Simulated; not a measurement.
## Second-order optical response of WSO (model structure)

How strongly does WSO (model structure) double the frequency of light? The structure is a model built here, which may or may not match a known phase.

Program: an electronic-structure code. Level of theory: DFT, PBE, plane-wave PAW, default files, scalar-relativistic, independent-particle optical response without local fields. Results are calculated unless marked as measured.

Most raw output is cut from this account.

## Step 1: Starting point

The cell holds 3 atoms: 1 W, 1 S and 1 O. Cell: a = 2.880 Å, b = 2.880 Å, c = 29.460 Å, α = 90.0°, β = 90.0°, γ = 120.0°. The S of the upper face replaced by O in a single layer of WS2. Vacuum lies along c. The height across the vacuum is the one that the program set for its solve, not the one typed.

## Step 2: Relaxation

Spectra hang on bond lengths, so the cell is first brought to its minimum.

This step: DFT, PBE, plane-wave PAW, default files, scalar-relativistic, relaxation.

input.yaml

```yaml
crystal:
  lattice:
    - [2.87995161, 0.0, 0.0]
    - [-1.43997581, 2.49411125, 0.0]
    - [0.0, 0.0, 19.125]
  atoms:
    - { symbol: W, position: [0.0, 0.0, 0.5] }
    - { symbol: S, position: [0.33333333, 0.66666667, 0.42600938] }
    - { symbol: O, position: [0.33333333, 0.66666667, 0.57399062] }
  periodic: [true, true, false]
kpoints:
  mp_grid: { grid: [11, 11, 1] }
scf:
  occupations: { method: fermi_dirac, width: 0.05 }
hamiltonian:
  xc: pbe
  pseudopotentials: { kind: paw }
output:
  forces: true
  stress: true
relax:
  f_tol: 0.02
  max_steps: 50
  cell: {}
```

Launch:

```
dft run input.yaml --threads 4 --pin off --max-ram 8192MiB --backend cpu --events-out ev --progress --plain --runs-dir out
```

Run time: 15 s. Hardware: 4 threads of Arm Neoverse V2, shared host; peak memory 0.5 GiB.

With the open boundary the program solves in a cell lengthened to 29.5 Å along the normal; volumes below are of that cell.

Relaxation path:

| step | energy less that of the first step (eV) | largest force component (eV/Å) | volume (Å³) |
| --- | --- | --- | --- |
| 1 | 0.0000 | 11.2217 | 211.61 |
| 2 | -1.4682 | 1.6129 | 232.78 |
| 3 | -1.5333 | 0.1429 | 229.39 |
| 4 | -1.5337 | 0.0105 | 230.17 |
| 5 | -1.5338 | 0.0064 | 230.00 |
| 6* | -1.5455 | 0.0072 | 230.00 |
| 7 | -1.5454 | 0.0006 | 230.41 |
| 8* | -1.5456 | 0.0007 | 230.41 |

Relaxation steps marked * repeat the geometry before them on a plane-wave basis chosen anew for their cell, so energy and pressure can jump there.

The run keeps the 6 symmetry operations that it works with, so distortions that break them were not tested.

| cell as run | before | after | change |
| --- | --- | --- | --- |
| a (Å) | 2.880 | 3.005 | +4.3 % |
| b (Å) | 2.880 | 3.005 | +4.3 % |

The atoms that moved most (Å, along periodic axes as changes of fractional coordinates times the final cell, across vacuum about the mean position):

| atom | dx | dy | dz | length |
| --- | --- | --- | --- | --- |
| W1 | 0.000 | 0.000 | 0.156 | 0.156 |
| O3 | 0.000 | 0.000 | -0.093 | 0.093 |
| S2 | 0.000 | 0.000 | -0.063 | 0.063 |

The relaxed structure:

```xyz
3
Lattice="3.0052 0.0000 0.0000 -1.5026 2.6025 0.0000 0.0000 0.0000 29.4603" Properties=species:S:1:pos:R:3
W     0.0000    0.0000    9.7189
S     0.0000    1.7350    8.0840
O     0.0000    1.7350   10.8847
```

The relaxation ends with a largest force component of 6.5e-4 eV/Å.

## Step 3: Ground state and bands

The self-consistent density comes first; it also tells whether there is a gap, which decides the occupations and the need for a Drude term.

This step: DFT, PBE, plane-wave PAW, default files, scalar-relativistic, ground state.

input.yaml

```yaml
crystal:
  lattice:
    - [3.00515375, 3.0e-09, 0.0]
    - [-1.5025768776, 2.6025394883, 0.0]
    - [0.0, 0.0, 29.46028243]
  atoms:
    - { symbol: W, position: [0.0, 0.0, 0.3298968388] }
    - { symbol: S, position: [0.3333333333, 0.6666666667, 0.2744031365] }
    - { symbol: O, position: [0.3333333333, 0.6666666667, 0.3694686933] }
  periodic: [true, true, false]
kpoints:
  mp_grid: { grid: [10, 10, 1] }
  band_path:
    path:
      - [0.0, 0.0, 0.0]
      - [0.5, 0.0, 0.0]
      - [0.33333333, 0.33333333, 0.0]
      - [0.0, 0.0, 0.0]
    npoints: 20
scf:
  occupations: { method: fermi_dirac, width: 0.05 }
  n_extra_bands: 7
hamiltonian:
  xc: pbe
  pseudopotentials: { kind: paw }
output:
  forces: true
  stress: true
  populations: true
  write_bands: true
  write_density: true
  write_potential: true
  elf: true
  volumetric_format: npy
```

Elapsed: 6.3 s, on 4 threads; peak memory 0.54 GiB; 23 s of CPU time.

Read-outs, printed or worked out from the files:

```
free energy                  : -11855.6772 eV
Fermi energy                 : -4.819 eV
gap by band count            : 1.681 eV
electrons                    : 26
symmetry operations          : 6
gap on the path              : 1.553 eV
least direct gap on the path : 2.327 eV
```

There is a gap, 1.55 eV on the path.

## Step 4: Spectrum

With the density converged, the vertical transitions are summed over the zone.

This step: DFT, PBE, plane-wave PAW, default files, scalar-relativistic, independent-particle optical response without local fields.

input.yaml, the sections that differ from step 3:

```yaml
kpoints:
  mp_grid: { grid: [10, 10, 1] }
scf:
  occupations: { method: fixed }
output:
  optics:
    e_range: [0, 10]
    de: 0.05
    sigma: 0.1
    nscf_kmesh: { grid: [18, 18, 1] }
    bands: { spectra_wanted_up_to: 10 }
# crystal, hamiltonian: as in step 3
```

It took 29 s on 4 threads; peak memory 0.98 GiB; 1.8 min of CPU time.

Numbers from this step:

- static polarisability along x: 5.453 Å
- onset (0.5 % absorbance, or the direct gap if higher): 2.328 eV
- strongest absorbance peak: 4.955 eV
- peak absorbance: 27.91 %
- least direct gap on the mesh: 2.328 eV
- bands summed: 34
- spectra valid up to: 14.66 eV
- program's estimate of the k-sum error in Im epsilon: 0.08 %
- electrons in the f-sum: 17.22

The absorbance of the free sheet, E ∥ x or y has structure finer than the step of the table below, so its rows give means over 0.25 eV, whole bins alone (the curve runs from 0 to 10 eV). Peaks (eV: height): 3.300: 16.1, 4.200: 18.1, 4.950: 27.9, 8.550: 17.6.

Table of absorbance of the free sheet, E ∥ x or y by photon energy; means over each step:

| photon energy (eV) | absorbance of the free sheet, E ∥ x or y (%) |
| --- | --- |
| 1.75 | 0 |
| 2.00 | 0.00572 |
| 2.25 | 2.47 |
| 2.50 | 10.1 |
| 2.75 | 12.0 |
| 3.00 | 13.0 |
| 3.25 | 15.1 |
| 3.50 | 11.9 |
| 3.75 | 8.41 |
| 4.00 | 8.62 |
| 4.25 | 15.0 |
| 4.50 | 11.6 |
| 4.75 | 17.7 |
| 5.00 | 25.3 |
| 5.25 | 16.6 |
| 5.50 | 13.9 |
| 5.75 | 14.5 |
| 6.00 | 16.2 |
| 6.25 | 13.5 |
| 6.50 | 11.7 |
| 6.75 | 10.1 |
| 7.00 | 10.1 |
| 7.25 | 12.3 |
| 7.50 | 13.9 |
| 7.75 | 13.5 |
| 8.00 | 11.6 |
| 8.25 | 14.3 |
| 8.50 | 16.6 |
| 8.75 | 13.7 |
| 9.00 | 13.3 |
| 9.25 | 10.5 |
| 9.50 | 9.10 |
| 9.75 | 9.67 |

## Step 5: Second-order susceptibility

Perturbation theory gives the static χ(2) as a third derivative of the energy, with local fields and without empty bands; it vanishes with a centre of inversion.

This step: DFT, PBE, plane-wave PAW, default files, scalar-relativistic, static second-order response by perturbation theory.

input.yaml, as its differences from that of step 4:

```diff
@@ -17,8 +17,3 @@
   pseudopotentials: { kind: paw }
-output:
-  optics:
-    e_range: [0, 10]
-    de: 0.05
-    sigma: 0.1
-    nscf_kmesh: { grid: [18, 18, 1] }
-    bands: { spectra_wanted_up_to: 10 }
+dielectric:
+  raman: true
```

It took 8.3 min on 4 threads; peak memory 2.4 GiB.

Numbers from this step:

- largest chi(2) component at low energy: 21.20 nm pm/V

Static second-order susceptibility; symmetry ties some of these components together, cell value times cell height. Chi2, by row:

| component | χ(2) (nm·pm/V) |
| --- | --- |
| xxy | 21.2 |
| xxz | 3.45 |
| yyy | -21.2 |
| yyz | 3.45 |
| zzz | 0.28 |

## Step 6: Results

```yaml
gap_on_the_path: 1.55 eV
least_direct_gap_on_the_path: 2.33 eV
static_polarisability_along_x: 5.45 Å
onset_0p5_absorbance_or_the_direct_gap_if_higher: 2.33 eV
strongest_absorbance_peak: 4.96 eV
peak_absorbance: 27.9 %
largest_chi_2_component_at_low_energy_second_order_susceptibility: 21.2 nm pm/V
```

**Reading.** The largest component at low energy is 21.2 nm pm/V. In the base spectrum excitons and phonon-assisted transitions are missing, and so are local fields; PBE gaps are as a rule too small, which pulls the onset down and the polarisability up. In the base run ε includes the program's bounded estimate of what the bands above those summed add. Spin-orbit coupling is left out although heavy atoms are present. In the base run the cell is 29.5 Å high, and the in-plane polarisability is (ε − 1) times that height over 4π; a run in another cell uses its own height.

[Logs are printed without paths, hosts, clocks, repeated set-up lines and the standing remarks that a program may print on its own settings, such as how far it seeks lower states.]

[Hosts, paths, dates, database ids (printed as entryN), source tags and the programs' standing remarks are cut or masked in the printed files.]
